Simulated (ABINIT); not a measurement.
# Ca2Sn (Fm-3m): G0W0 with ABINIT, start to end

Wanted: ground state, empty states, screening and self-energy for Ca2Sn (Fm-3m).

Main program and level: ABINIT 10.8.3; PBEsol and many-body steps on it, plane waves.

Report form: the programs' logs are mostly left out.

## 1. The starting structure

The structure is cubic, space group Fm-3m (No. 225). Conventional cell: a = 7.561 Å, b = 7.561 Å, c = 7.561 Å, α = 90.00°, β = 90.00°, γ = 90.00°. Nearest to Ca lie 4 Sn at 3.27 Å. Nearest to Sn lie 8 Ca at 3.27 Å. Farther neighbours are not listed.

The cell and positions are those that the Materials Project relaxed with its own functionals (PBE, PBE+U or r2SCAN), kept fixed.

## 2. Ground state

This step: ABINIT 10.8.3; DFT, PBEsol, plane waves, norm-conserving pseudopotentials.

The ground-state density comes first.

The input, run.abi:

```
acell 3*1.0 Angstrom
rprim 
  0.000000000000 3.780530860000 3.780530860000
  3.780530860000 0.000000000000 3.780530860000
  3.780530860000 3.780530860000 0.000000000000
ntypat 2
znucl 20 50
natom 3
typat 1 1 2
xred 
  0.750000000000 0.750000000000 0.750000000000
  0.250000000000 0.250000000000 0.250000000000
  0.000000000000 0.000000000000 0.000000000000
pp_dirpath "pseudos"
pseudos "Ca.upf, Sn.upf"
ecut 32
ngkpt 6 6 6
nshiftk 1
shiftk 0 0 0
kptopt 1
chksymbreak 0
nband 22
occopt 1
tolvrs 1e-10
nstep 60
prtwf 0
optforces 0
optstress 0
indata_prefix "in"
outdata_prefix "out"
tmpdata_prefix "tmp"
```

Started as:

```sh
> OMP_NUM_THREADS=1 mpirun -n 4 abinit run.abi > log
```

Elapsed: 40 s, on 4 MPI ranks of Arm Neoverse V1, shared host; peak memory 0.41 GiB.

This step gave:

- total energy: -4244.5748 eV
- gap: 0.6313 eV
- k of the valence top: 0.5, 0, 0
- k of the conduction bottom: 0.5, 0.5, 0
- least direct gap: 0.6953 eV

The gap is indirect, with the least direct gap 0.06 eV higher.

## 3. Empty states on the mesh, 2×2×2 mesh, 67 bands

The sums over transitions need many empty states on a uniform mesh; this step solves for them.

run.abi, as its differences from that of step 2:

```diff
@@ -16,3 +16,3 @@
 ecut 32
-ngkpt 6 6 6
+ngkpt 2 2 2
 nshiftk 1
@@ -21,9 +21,10 @@
 chksymbreak 0
-nband 22
-occopt 1
-tolvrs 1e-10
+iscf -2
+irdden 1
+istwfk *1
+nband 67
+nbdbuf 6
+tolwfr 1e-09
 nstep 60
-prtwf 0
-optforces 0
-optstress 0
+prtvol 0
 indata_prefix "in"
```

Elapsed: 15 s, on 4 MPI ranks; peak memory 0.31 GiB; 61 s of CPU time.

This step gave:

```yaml
gap: 0.6313 eV
k_of_the_valence_top: 0.5, 0, 0
k_of_the_conduction_bottom: 0.5, 0.5, 0
least_direct_gap: 0.6953 eV
k_points_computed: 3
lowest_point_of_the_top_converged_band_above_the_valence_top: 23.24 eV
```

On this mesh the gap is 0.631 eV.

## 4. Screening, 2×2×2 mesh, 61 bands, screening to 87.1 eV

The RPA dielectric matrix is built and inverted for each q.

This step: RPA screening on PBEsol, plane waves, norm-conserving pseudopotentials.

run.abi, as its differences from that of step 3:

```diff
@@ -21,10 +21,11 @@
 chksymbreak 0
-iscf -2
-irdden 1
 istwfk *1
-nband 67
-nbdbuf 6
-tolwfr 1e-09
-nstep 60
-prtvol 0
+occopt 1
+irdwfk 1
+optdriver 3
+nband 61
+ecuteps 3.2
+inclvkb 2
+awtr 1
+symchi 1
 indata_prefix "in"
```

The job ended after 6.5 s (4 MPI ranks; peak memory 0.71 GiB; 26 s of CPU time).

Numbers from this step:

```yaml
eps_infinity_with_local_fields_on_this_mesh_along_the_program_s_q_direction: 46.72
the_same_without_local_fields: 60.38
plasma_frequency: 20.83 eV
plane_waves_in_the_screening_matrix: 181
```

Local fields lower ε∞ by 23 %. On a Γ-centred mesh this coarse the value itself is usually too large, while a short band sum pulls it down.

## 5. Self-energy, 2×2×2 mesh, 61 bands, screening to 87.1 eV

The self-energy is evaluated for the states that the input lists, and the levels follow from it, in one-shot runs by the linearised quasiparticle equation.

This step: G0W0 on PBEsol, plane waves, norm-conserving pseudopotentials.

run.abi, as its differences from that of step 4:

```diff
@@ -24,8 +24,19 @@
 irdwfk 1
-optdriver 3
+optdriver 4
 nband 61
+gwcalctyp 0
+ecutsigx 32
+symsigma 1
+nkptgw 3
+kptgw 
+  0.5000000000 0.0000000000 0.0000000000
+  0.5000000000 0.5000000000 0.0000000000
+  0.0000000000 0.0000000000 0.0000000000
+bdgw 
+  16 19
+  16 19
+  15 20
 ecuteps 3.2
-inclvkb 2
-awtr 1
-symchi 1
+irdscr 1
+ppmodel 1
 indata_prefix "in"
```

The job ended after 5.7 s (4 MPI ranks; peak memory 0.79 GiB).

Numbers from this step:

* G0W0 gap on the points computed: 1.064 eV
* starting gap on the mesh: 0.6313 eV
* k of the valence top: 0.5, 0, 0
* k of the conduction bottom: 0.5, 0.5, 0
* Z at the valence top: 0.778
* Z at the conduction bottom: 0.782
* least direct G0W0 gap on the computed points: 1.346 eV

The gap on the mesh goes from 0.63 eV to 1.06 eV, a correction of +0.43 eV.

Limits: finite bands, cutoff and mesh; exchange with frozen shells missing; no spin-orbit coupling; coarse k mesh. v1 is the top filled band, c1 the lowest empty one. Levels before and after the correction, in eV, zero at the valence-band top of each column:

```tsv
	conduction bottom	valence top
Kohn-Sham	0.63	0.00
G0W0	1.06	0.00
```

```tsv
	level	energy (eV)
Kohn-Sham	(0.5 0 0) v2-v1	0.000
Kohn-Sham	(0.5 0 0) c1-c2	2.299
Kohn-Sham	(0.5 0.5 0) v2-v1	-0.064
Kohn-Sham	(0.5 0.5 0) c1	0.631
Kohn-Sham	(0.5 0.5 0) c2	1.515
G0W0	(0.5 0 0) v2-v1	0.000
G0W0	(0.5 0 0) c1-c2	3.273
G0W0	(0.5 0.5 0) v2-v1	-0.282
G0W0	(0.5 0.5 0) c1	1.064
G0W0	(0.5 0.5 0) c2	2.410
```

## 6. Where the time went

Times are wall times on 4 MPI ranks of Arm Neoverse V1, shared host. The host was busy with other work, so they are no guide to cost.

```tsv
step	time	share	memory (GiB)
ground state	40 s	59 %	0.41
empty states on the mesh	15 s	23 %	0.31
screening	6.5 s	10 %	0.71
self-energy	5.7 s	8 %	0.79
```

## 7. Summary of results

* PBEsol gap: 0.63 eV, indirect
* G0W0 gap on the mesh: 1.06 eV
* GW settings: 2×2×2 mesh, 61 bands, screening to 87.1 eV, Godby-Needs plasmon pole
* known limits: not at the basis limit; exchange with frozen shells missing; mesh may overstate the screening; no spin-orbit coupling; coarse k mesh

In words: G0W0 moves the gap on the mesh from 0.63 eV to 1.06 eV (+0.43 eV), with Z of 0.78 and 0.78 at the edges. Local fields lower the RPA ε∞ on this mesh from 60.38 to 46.72; a Γ-centred mesh this coarse tends to raise both, most where the direct gap is narrow, while a short band sum lowers them. The dearest step here is «ground state». Bands and cutoff are finite, so the gap is not at the basis limit. The miss can reach some tenths of an eV and take either sign; the mesh is an error of its own. The 2×2×2 mesh is coarse for this cell, which bears on the long-range parts of exchange and screening. The norm-conserving file of at least one element keeps a d shell over frozen s and p shells of the same row. Exchange with those shells is missing from the self-energy, an error of 0.3 to 0.9 eV in cases checked, whose sign depends on which edge lies on those atoms. The RPA ε∞ on this mesh reaches over 25; with a narrow direct gap a coarse mesh can overstate it, and the correction is then too small. The many-body steps are scalar-relativistic: spin-orbit coupling is not in them.

[Paths, hosts, dates, memory and timing lines, banners, echoed tables and standing remarks are left out of the program output.]

[Logs are printed without paths, hosts, clocks, repeated set-up lines and the standing remarks that a program may print on its own settings, such as how far it seeks lower states.]

[Runs of the session that timed out or met a known fault of the program may be left out.]

[Hosts, paths, dates, database ids (printed as entryN), source tags and the programs' standing remarks are cut or masked in the printed files.]

[G0W0 gaps are taken among the corrected bands and points alone; a level outside them can change the order at an edge.]

[Where the unnamed code stands beside ABINIT at settings called matched, ABINIT's density can come from a denser mesh and the files from another edition; pairs whose starting gaps differed by over 0.03 eV were left out, so agreement reads better than it is.]
